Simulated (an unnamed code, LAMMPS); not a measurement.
# How settings change the result for amorphous polyacrylonitrile (as short chains C14N4H18) at 400 K (108 atoms)

One fixed geometry of amorphous polyacrylonitrile (as short chains C14N4H18) at 400 K (108 atoms) is solved on a ladder of settings. A setting counts as converged where the r.m.s. difference of forces stays under 1 % of the r.m.s. force.

Program: the unnamed code. Level of theory: Kohn-Sham DFT, PBE+D4, PAW (set soft_2), plane waves. Results are calculated unless marked as measured.

## Step 1: Starting point

The cell holds 108 atoms: 42 C, 12 N and 54 H. Cell: a = 10.456 Å, b = 10.456 Å, c = 10.456 Å, α = 90.0°, β = 90.0°, γ = 90.0°. 3 polyacrylonitrile chains of 4 units with methyl end groups placed at random, at 1.06 g/cm³; overlaps pushed apart, then 20 ps at 800 K with MMFF94 bonds, angles, torsions, charges and radii (Halgren, J. Comput. Chem. 17, 490 (1996)) in harmonic and 12-6 forms. Snapshot after 30 ps at 400 K and fixed volume.

Before any run, some limits are plain. The network of contacts between molecules at the start is that of the classical potential that made the cell, and needn't be the one that DFT or experiment would give. The density was typed from a rule of thumb and may lie off the real one at this temperature. Only the Γ point is sampled in the main run, in a cell whose shortest periodic width is 10 Å.

## Step 2: The classical run that made the cell

A classical potential supplies the starting structure, since it reaches far longer times than DFT.

This step: classical MD, MMFF94 bonds, angles, torsions, charges and radii (Halgren, J. Comput. Chem. 17, 490 (1996)) in harmonic and 12-6 forms; charges of ions scaled by 0.8 (LAMMPS 22 Jul 2025 - Update 4).

Input file in.lmp:

```
# amorphous polyacrylonitrile
units real
atom_style full
boundary p p p
bond_style harmonic
angle_style harmonic
dihedral_style opls
improper_style harmonic
special_bonds lj 0 0 0.5 coul 0 0 0.75
read_data data.lmp
neigh_modify delay 0 every 1 check yes one 4000
comm_modify cutoff 12.0
timestep 0.5
thermo_style custom step time temp pe press density
thermo_modify norm yes
# push overlapping molecules apart
pair_style soft 2.6
pair_coeff * * 0.0
variable a equal ramp(1,60)
fix ad all adapt 1 pair soft a * * v_a
velocity all create 800 652225 mom yes dist gaussian
fix lim all nve/limit 0.03
fix lan all langevin 800 800 50 652226 zero yes
thermo 1000
run 3000 post no
unfix ad
pair_style lj/cut/coul/long 9.0
pair_modify mix arithmetic tail yes
pair_coeff 1 1 0.0678 3.3680   # C
pair_coeff 2 2 0.0678 3.5530   # C
pair_coeff 3 3 0.0721 3.3270   # N
pair_coeff 4 4 0.0216 2.5400   # H
kspace_style pppm 1.0e-4
thermo 100
# [... 16 lines left out ...]
compute msd all msd com yes
thermo 7500
fix md all nvt temp 400 400 100
run 30000 post no
print "== T400: mean square displacement over the hold $(c_msd[4]:%.2f) A^2"
unfix md
uncompute msd
write_dump all custom T400.dump id type xs ys zs modify sort id
```

Launch:

```bash
$ lmp -in in.lmp -log none -nocite
```

Numbers of over 12 decimals in the logs are rounded to 6 here.

What it wrote:

```text
LAMMPS (22 Jul 2025 - Update 4)
Reading data file ...
  orthogonal box = (0 0 0) to (10.45608 10.45608 10.45608)
  108 atoms
  orthogonal box = (0 0 0) to (10.45608 10.45608 10.45608)
  105 bonds
  192 angles
  243 dihedrals
   Step          Time           Temp          PotEng         Press         Density
         0   0              800            0.60562027    -10362.182      1.0559993
      1000   500            610.88595      2.4593844      10401.167      1.0559993
      2000   1000           617.65976      2.4841145      36101.075      1.0559993
      3000   1500           580.43189      2.1916858      21464.595      1.0559993
WARNING: Bond/angle/dihedral extent > half of periodic box length
PPPM initialization ...
  G vector (1/distance) = 0.2753705
  grid = 5 5 5
  estimated relative force accuracy = 3.3087274e-05
[... 21 lines left out ...]
      2000   1000           591.82312      1.1529951      17964.725      1.0559993
[... 5 lines left out ...]
WARNING: Bond/angle/dihedral extent > half of periodic box length
WARNING: Bond/angle/dihedral extent > half of periodic box length
   Step          Time           Temp          PotEng         Press         Density
[... 4 lines left out ...]
   Step          Time           Temp          PotEng         Press         Density
[... 2 lines left out ...]
     52500   51500          415.79695      0.065059928    11334.069      1.0559993
     60000   59000          339.10772      0.084574263   -2451.2746      1.0559993
     67500   66500          372.96992      0.22939242     11724.419      1.0559993
     72000   71000          407.7116       0.33461588     19428.274      1.0559993
WARNING: Bond/angle/dihedral extent > half of periodic box length
== T400: mean square displacement over the hold 0.54 A^2
```

The input also reads data.lmp (atoms, bonds and types; not printed here).

## Step 3: Plane-wave single point

The first run fixes the reference, at a cutoff of 420 eV.

Input file input.yaml:

```yaml
crystal:
  lattice:
    - [10.45608, 0.0, 0.0]
    - [0.0, 10.45608, 0.0]
    - [0.0, 0.0, 10.45608]
  atoms:
    - { symbol: C, position: [0.91725, 0.04382, 0.21168] }
    - { symbol: C, position: [0.86652, 0.17398, 0.17376] }
    - { symbol: C, position: [0.85108, 0.25633, 0.29244] }
    - { symbol: C, position: [0.97858, 0.32112, 0.31686] }
    - { symbol: "N", position: [0.06962, 0.38151, 0.33819] }
    - { symbol: C, position: [0.74833, 0.35814, 0.26669] }
    - { symbol: C, position: [0.64892, 0.3952, 0.36354] }
    - { symbol: C, position: [0.70563, 0.44856, 0.47126] }
    - { symbol: "N", position: [0.74963, 0.47595, 0.57318] }
    - { symbol: C, position: [0.57413, 0.27997, 0.41259] }
    - { symbol: C, position: [0.44468, 0.27358, 0.35859] }
    - { symbol: C, position: [0.45999, 0.24814, 0.23066] }
    - { symbol: "N", position: [0.47925, 0.21613, 0.1249] }
    - { symbol: C, position: [0.36416, 0.17277, 0.42455] }
    - { symbol: C, position: [0.29636, 0.20983, 0.54663] }
    - { symbol: C, position: [0.37194, 0.22879, 0.65937] }
    - { symbol: "N", position: [0.44176, 0.24846, 0.73917] }
    - { symbol: C, position: [0.19105, 0.10136, 0.58205] }
    - { symbol: H, position: [0.00796, 0.01809, 0.16095] }
    - { symbol: H, position: [0.94975, 0.03619, 0.31367] }
    - { symbol: H, position: [0.84212, 0.96253, 0.18884] }
    - { symbol: H, position: [0.92352, 0.23231, 0.10044] }
    - { symbol: H, position: [0.76766, 0.15213, 0.14825] }
    - { symbol: H, position: [0.81162, 0.18449, 0.36903] }
    - { symbol: H, position: [0.80329, 0.44803, 0.24649] }
    - { symbol: H, position: [0.70594, 0.32253, 0.1774] }
    - { symbol: H, position: [0.57557, 0.47162, 0.32833] }
    - { symbol: H, position: [0.62612, 0.19289, 0.38521] }
    - { symbol: H, position: [0.5721, 0.2783, 0.51658] }
    - { symbol: H, position: [0.38975, 0.36174, 0.37608] }
    - { symbol: H, position: [0.43041, 0.08938, 0.44243] }
    - { symbol: H, position: [0.28927, 0.13935, 0.35958] }
    - { symbol: H, position: [0.25099, 0.29577, 0.52592] }
    - { symbol: H, position: [0.15859, 0.13765, 0.67167] }
    - { symbol: H, position: [0.21529, 0.00418, 0.59145] }
    - { symbol: H, position: [0.11432, 0.10493, 0.51197] }
    - { symbol: C, position: [0.70276, 0.40098, 0.87908] }
    - { symbol: C, position: [0.70667, 0.2657, 0.88399] }
    - { symbol: C, position: [0.77673, 0.20318, 0.77303] }
    - { symbol: C, position: [0.90355, 0.25546, 0.75088] }
    - { symbol: "N", position: [0.99794, 0.30295, 0.71336] }
    - { symbol: C, position: [0.78102, 0.06339, 0.78654] }
    - { symbol: C, position: [0.64978, 0.99382, 0.7794] }
    - { symbol: C, position: [0.60164, 0.98032, 0.65239] }
    - { symbol: "N", position: [0.57878, 0.97258, 0.54149] }
    - { symbol: C, position: [0.66665, 0.85912, 0.81917] }
    - { symbol: C, position: [0.5644, 0.82216, 0.92279] }
    - { symbol: C, position: [0.43507, 0.83499, 0.86826] }
    - { symbol: "N", position: [0.33893, 0.85076, 0.82014] }
    - { symbol: C, position: [0.57979, 0.89444, 0.04785] }
    - { symbol: C, position: [0.53068, 0.81994, 0.15749] }
    - { symbol: C, position: [0.61343, 0.71027, 0.19299] }
    - { symbol: "N", position: [0.69649, 0.64725, 0.22383] }
    - { symbol: C, position: [0.52229, 0.89712, 0.26706] }
    - { symbol: H, position: [0.62639, 0.42837, 0.81008] }
    - { symbol: H, position: [0.78686, 0.45134, 0.84] }
    - { symbol: H, position: [0.67811, 0.44064, 0.97222] }
    - { symbol: H, position: [0.61069, 0.22773, 0.89454] }
    - { symbol: H, position: [0.77304, 0.23579, 0.96306] }
    - { symbol: H, position: [0.72488, 0.22587, 0.69034] }
    - { symbol: H, position: [0.83378, 0.03903, 0.87924] }
    - { symbol: H, position: [0.83249, 0.03314, 0.70988] }
    - { symbol: H, position: [0.57524, 0.04403, 0.82837] }
    - { symbol: H, position: [0.76238, 0.84506, 0.85642] }
    - { symbol: H, position: [0.65098, 0.7855, 0.74621] }
    - { symbol: H, position: [0.57191, 0.71793, 0.93633] }
    - { symbol: H, position: [0.5136, 0.97529, 0.03714] }
    - { symbol: H, position: [0.67815, 0.93261, 0.05949] }
    - { symbol: H, position: [0.44141, 0.79321, 0.1254] }
    - { symbol: H, position: [0.61944, 0.94699, 0.2797] }
    - { symbol: H, position: [0.44421, 0.96588, 0.25274] }
    - { symbol: H, position: [0.50182, 0.83308, 0.35312] }
    - { symbol: C, position: [0.34674, 0.5455, 0.07214] }
    - { symbol: C, position: [0.36045, 0.46654, 0.95263] }
    - { symbol: C, position: [0.2316, 0.40203, 0.92428] }
    - { symbol: C, position: [0.1997, 0.29164, 0.01021] }
    - { symbol: "N", position: [0.17867, 0.21113, 0.08435] }
    - { symbol: C, position: [0.11838, 0.49602, 0.90145] }
    [... 24 atom lines left out ...]
    - { symbol: H, position: [0.20579, 0.737, 0.41967] }
    - { symbol: H, position: [0.17246, 0.58753, 0.40713] }
    - { symbol: H, position: [0.94628, 0.61788, 0.47375] }
    - { symbol: H, position: [0.88861, 0.74744, 0.27189] }
    - { symbol: H, position: [0.06086, 0.72745, 0.23616] }
    - { symbol: H, position: [0.94291, 0.58926, 0.26356] }
kpoints:
  mp_grid: { grid: [1, 1, 1] }
hamiltonian:
  xc: pbe
  dispersion: d4
scf:
  occupations: { method: fixed }
output:
  forces: true
  stress: true
  populations: true
  dos:
    method: { smearing: { sigma: 0.15 } }
    de: 0.1
    projected: { site_lists: { C: [C], H: [H], "N": ["N"] } }
  eigenvalues: true
  write_density: true
  write_potential: true
  volumetric_format: npy
```

Launch:

```bash
$ dft run input.yaml --threads 4 --pin off --max-ram 8192MiB --backend cpu --events-out ev --progress --plain --runs-dir out
```

What it wrote:

```text
Engine: dft, aarch64-unknown-linux-gnu
Pseudopotentials: kind: paw
Pseudopotential: C, paw, valence charge 4, recommended cutoff 420 eV (normal), C.paw
Pseudopotential: N, paw, valence charge 5, recommended cutoff 420 eV (normal), N.paw
Pseudopotential: H, paw, valence charge 1, recommended cutoff 420 eV (normal), H.paw
Functional definition: PBE
  parameter kappa = 0.804
  parameter beta = 0.066725
  exchange = pbe_x(kappa = kappa, mu = beta*pi^2/3)
  correlation = pbe_c(beta = beta)
Crystal: 108 atoms, lattice volume = 1143.159 Å³
Basis set: ecut = 420 eV, 22335 PW (Γ), exchange–correlation on 144×144×144 points (8 copies of the dense FFT grid, shifted against one another)
Bands: 249, of which v1, the nominal top of the filled ones, is band 141 counted from 1 (140 counted from 0)
Symmetry: 1 space group operations
Space group: P1 (ITA 1), of the structure as read, at distance tolerance 1.0e-4 Å
k-points: 1
Non-local potential: C, projectors of the file, l = 0: 2, l = 1: 2, l = 2: 1
Non-local potential: N, projectors of the file, l = 0: 2, l = 1: 2, l = 2: 1
Non-local potential: H, projectors of the file, l = 0: 2, l = 1: 1
PAW form: soft (Blöchl's): semilocal exchange-correlation on the pseudo side does not see the compensation charge
PAW one-centre angular grid: C, 110 points (default); XC on 64 Gauss nodes
PAW one-centre angular grid: N, 110 points (default); XC on 64 Gauss nodes
PAW one-centre angular grid: H, 110 points (default); XC on 64 Gauss nodes
Initial density: superposition of atomic densities (neutral atoms: chi_scale 0, normalization atom), corrected by the library's trained network
Initial wavefunctions: pseudopotential atomic-orbital guess
Functional: x = pbe(κ = 0.804, μ = 0.219515), c = pbe(β = 0.066725)
SCF iter   1: F=—  HF=-16003.750211 eV  |F-HF|=—  |Δ(HF+E_count)|=         —  Δρ=5.46e-3  dr2=5.00e-1  ethr=1.77e-3  ⟨swp⟩=5.0  Hψ=867  notcnv=0  defer=104
preconditioner: auto → Resta (q_TF=auto, 2.161 Å⁻¹)  ε∞=2.5  [insulator: Δε(μ)=5.907 eV  Ē_g=15.125 eV  n_scr=178 (ndim 8)  ℏωp=18.4 eV  f_vac=0.213  ε∞_Penn≈2.5]
SCF iter   2: F=—  HF=-16003.705600 eV  |F-HF|=—  |Δ(HF+E_count)|=   4.46e-2  Δρ=3.10e-3  dr2=1.24e-1  ethr=1.77e-4  ⟨swp⟩=2.0  Hψ=429  notcnv=0  defer=104
SCF iter   3: F=—  HF=-16003.698676 eV  |F-HF|=—  |Δ(HF+E_count)|=   6.92e-3  Δρ=1.53e-3  dr2=3.70e-2  ethr=4.38e-5  ⟨swp⟩=3.0  Hψ=291  notcnv=0  defer=106
SCF iter   4: F=—  HF=-16003.698799 eV  |F-HF|=—  |Δ(HF+E_count)|=   1.22e-4  Δρ=5.23e-4  dr2=5.87e-3  ethr=1.31e-5  ⟨swp⟩=3.0  Hψ=281  notcnv=0  defer=106
SCF iter   5: F=—  HF=-16003.699115 eV  |F-HF|=—  |Δ(HF+E_count)|=   3.17e-4  Δρ=2.92e-4  dr2=1.37e-3  ethr=2.08e-6  ⟨swp⟩=3.0  Hψ=287  notcnv=0  defer=106
SCF iter   6: F=—  HF=-16003.698994 eV  |F-HF|=—  |Δ(HF+E_count)|=   1.21e-4  Δρ=1.19e-4  dr2=2.14e-4  ethr=4.87e-7  ⟨swp⟩=2.0  Hψ=289  notcnv=0  defer=106
SCF iter   7: F=—  HF=-16003.698998 eV  |F-HF|=—  |Δ(HF+E_count)|=   3.95e-6  Δρ=3.61e-5  dr2=1.95e-5  ethr=7.59e-8  ⟨swp⟩=2.0  Hψ=276  notcnv=0  defer=106
SCF iter   8: F=—  HF=-16003.700015 eV  |F-HF|=—  |Δ(HF+E_count)|=   1.02e-3  Δρ=2.67e-5  dr2=1.02e-5  ethr=6.91e-9  ⟨swp⟩=2.0  Hψ=388  notcnv=0  defer=106
SCF iter   9: F=—  HF=-16003.700014 eV  |F-HF|=—  |Δ(HF+E_count)|=   1.32e-6  Δρ=5.36e-6  dr2=3.50e-7  ethr=3.62e-9  ⟨swp⟩=2.0  Hψ=285  notcnv=0  defer=106
SCF iter  10: F=-16003.700014 eV  HF=-16003.700014 eV  |F-HF|=4.45e-8  |Δ(HF+E_count)|=   1.14e-7  Δρ=2.53e-6  dr2=8.88e-8  ethr=3.55e-11  ⟨swp⟩=22.0  Hψ=2358  notcnv=0
SCF 1 converged in 10 iterations: F = -16003.700014 eV  dr2 = 8.88e-8
  greatest PAW one-centre occupation: 0.847 electrons in one spin orbital (limit 2), on the N atom at site 52 (counted from 0), in its partial waves of l = 0
WARN: The input density's exchange-correlation potential varies sharply where the density is thin. Do not read a vacuum level from v_tot or v_xc, or from such a field of the output density. On a cell that repeats whose density bears no net charge and no dipole along the vacuum's axis use v_es (v_loc + v_h of the components); [...]
SCF converged after 10 iterations
Free energy (F): -16003.700014 eV
Harris-Foulkes:  -16003.700014 eV  (|F-HF|=4.45e-8)
Internal energy: -16003.700014 eV  (E = F + TS)
E sigma→0 (E₀):  -16003.700014 eV
Fermi energy:    -1.730481 eV
--- Per-component energies (eV) ---
  E_band       = -2071.981148
  E_kinetic    = 6118.739974
  E_local      = -18304.044377  (includes V_loc(G=0)·N_el)
  E_nonlocal   = 1820.479739
  E_hartree    = 6434.157554
  E_xc         = -3209.872847
  E_vxc        = -4017.319905  (∫ρ·V_xc dr)
  E_paw        = -5734.063829  (= ΣΔE_a)
  E_vpaw       = -558.077746  (= ΣTr[D̂ρ^β])
  E_aug_tail   = -0.072745  (compensation charges beyond the density's cutoff)
  E_ewald      = -3122.975973
  E_disp       = -6.047510  (pairwise vdW)
  E_smearing   = -0.000000  (= −TS)
  E_closure    = 0.000000  (closes the sum)
  Σ components = -16003.700014   (vs F -16003.700014, Δ=0.00e0)
--- Forces (eV/Å), atoms counted from 1 ---
  atom   1  C      1.03004205    -2.24676215    -0.50839026
  atom   2  C      0.18045017    -0.05909038     0.01654040
  atom   3  C      0.02619319    -0.27158065     1.46746950
  atom   4  C     -1.42210090    -0.69177717     1.09030004
  atom   5  N      0.00998682    -0.29308838    -0.20661629
  atom   6  C      1.39430184     1.52895688    -1.72376724
  atom   7  C     -1.76584411     0.21147629    -0.94403783
  atom   8  C      2.43516095     1.73943931     5.24086864
  atom   9  N     -0.99967839    -0.41125671    -3.03437107
  atom  10  C      1.28243063    -0.36561400     0.91576447
  atom  11  C     -1.92285004     0.85368585     2.38947119
  atom  12  C     -0.04750278    -1.03853964    -4.36484477
  atom  13  N     -0.04966037     0.38980607     0.99899930
  atom  14  C      0.88742942    -2.28004561    -0.07215996
[...]
atom 107  H     -1.08110066    -0.33606215     0.15568191
  atom 108  H      1.06581141     1.81631609     0.23025552
  max |Σ_I F_I| component: 2.09e-4 eV/Å
--- Stress (GPa, compression-positive) ---
        1.719377      -1.842079       0.789531
       -1.842080       4.251745       1.537961
        0.789531       1.537962       5.533613
  P = ⅓ Tr σ = 3.8349 GPa (38.349 kbar)
--- Band table (eV) ---
  k-point 0: bands = ["-18.0760", "-17.9404", "-17.8309", "-17.7988", [... 233 levels ...], "10.4958", "10.5848", "10.6148", "10.6608", "10.7510", "10.7928", "10.8388", "10.8896", "10.9329", "11.0076", "11.0509", "11.1454"]
--- Löwdin populations: 108 sites ---
  site symbol       q [e]
     0      C      4.4325
     1      C      4.2362
     2      C      4.1017
[...]
107      H      0.8285
  spilling = 0.012499 (of n_electrons = 282.000000)
```

Elapsed: 12 s, on 4 threads of Arm Neoverse V2, shared host; peak memory 1.1 GiB; 45 s of CPU time.

The column dr2 measures how far the density is from self-consistency, as an energy; F and HF (Harris–Foulkes) agree once it is small.

The program notes that the exchange-correlation potential is rough where the density is thin.

Read from the output:

```yaml
free_energy: -16003.7000 eV
free_energy_per_atom: -148.1824 eV/atom
scf_cycles: 10
pressure: 3.835 GPa
r_m_s_force_component: 1.222 eV/Å
longest_force: 6.035 eV/Å
fermi_energy: -1.73 eV
spacing_of_highest_filled_and_lowest_empty_level: 5.788 eV
spilling_of_the_projection: 0.0125
```

The r.m.s. force component of 1.2 eV/Å and the pressure of 3.8 GPa set the scale for the differences below.

## Step 4: Functional RPBE+D4

This functional strengthens the gradient correction of exchange, which tends to weaken binding against PBE. Besides, the parameters of the dispersion term change with the functional.

This step: Kohn-Sham DFT, RPBE+D4, PAW (set soft_2), plane waves (unnamed code).

Changes to input.yaml since step 3:

```diff
@@ -10,3 +10,3 @@
 hamiltonian:
-  xc: pbe
+  xc: rpbe
   dispersion: d4
@@ -23,4 +23 @@
   eigenvalues: true
-  write_density: true
-  write_potential: true
-  volumetric_format: npy
```

What it wrote:

```text
[...]
Crystal: 108 atoms, lattice volume = 1143.159 Å³
Basis set: ecut = 420 eV, 22335 PW (Γ), exchange–correlation on 144×144×144 points (8 copies of the dense FFT grid, shifted against one another)
Bands: 249, of which v1, the nominal top of the filled ones, is band 141 counted from 1 (140 counted from 0)
Symmetry: 1 space group operations
[...]
k-points: 1
[...]
SCF iter   1: F=—  HF=-16094.368403 eV  |F-HF|=—  |Δ(HF+E_count)|=         —  Δρ=7.13e-3  dr2=7.00e-1  ethr=1.77e-3  ⟨swp⟩=5.0  Hψ=868  notcnv=0  defer=104
[...]
SCF iter  10: F=—  HF=-16094.299257 eV  |F-HF|=—  |Δ(HF+E_count)|=   3.82e-8  Δρ=2.80e-6  dr2=1.04e-7  ethr=3.55e-11  ⟨swp⟩=16.0  Hψ=1905  notcnv=0
SCF iter  11: F=-16094.299257 eV  HF=-16094.299257 eV  |F-HF|=3.18e-8  |Δ(HF+E_count)|=   2.07e-8  Δρ=1.59e-6  dr2=3.42e-8  ethr=3.55e-11  ⟨swp⟩=5.0  Hψ=805  notcnv=0
SCF 1 converged in 11 iterations: F = -16094.299257 eV  dr2 = 3.42e-8
[...]
SCF converged after 11 iterations
Free energy (F): -16094.299257 eV
[...]
Internal energy: -16094.299257 eV  (E = F + TS)
E sigma→0 (E₀):  -16094.299257 eV
Fermi energy:    -1.642266 eV
[...]
Σ components = -16094.299257   (vs F -16094.299257, Δ=0.00e0)
--- Forces (eV/Å), atoms counted from 1 ---
  atom   1  C      1.11514290    -2.39810568    -0.43865961
  atom   2  C      0.12798947     0.02249140    -0.15741997
  atom   3  C     -0.04736548    -0.36683129     1.62376907
  atom   4  C     -1.57608950    -0.81071244     1.06487474
[...]
atom 108  H      1.09787439     1.85491578     0.23863251
  max |Σ_I F_I| component: 7.23e-5 eV/Å
--- Stress (GPa, compression-positive) ---
        2.198593      -1.873089       0.842569
       -1.873090       4.726682       1.590536
        0.842569       1.590537       6.108866
  P = ⅓ Tr σ = 4.3447 GPa (43.447 kbar)
--- Band table (eV) ---
[...]
--- Löwdin populations: 108 sites ---
  site symbol       q [e]
     0      C      4.4184
     1      C      4.2287
     2      C      4.0967
[...]
107      H      0.8306
  spilling = 0.012997 (of n_electrons = 282.000000)
```

It took 13 s on 4 threads; peak memory 1.1 GiB.

Forces differ from the reference by 91 meV/Å r.m.s., 7.5 % of their size; the pressure by +0.51 GPa and the gap by +0.099 eV.

(Part 1 of 4 ends here.)

[Logs are printed without paths, hosts, clocks, repeated set-up lines and the standing remarks that a program may print on its own settings, such as how far it seeks lower states.]

[Hosts, paths, dates, database ids (printed as entryN), source tags and the programs' standing remarks are cut or masked in the printed files.]

[The MMFF94 radii named for the starting cell were scaled by 0.96; in molecules described by MMFF94, hydrogen bound to N, O or S took a small fixed 12-6 site in their place.]
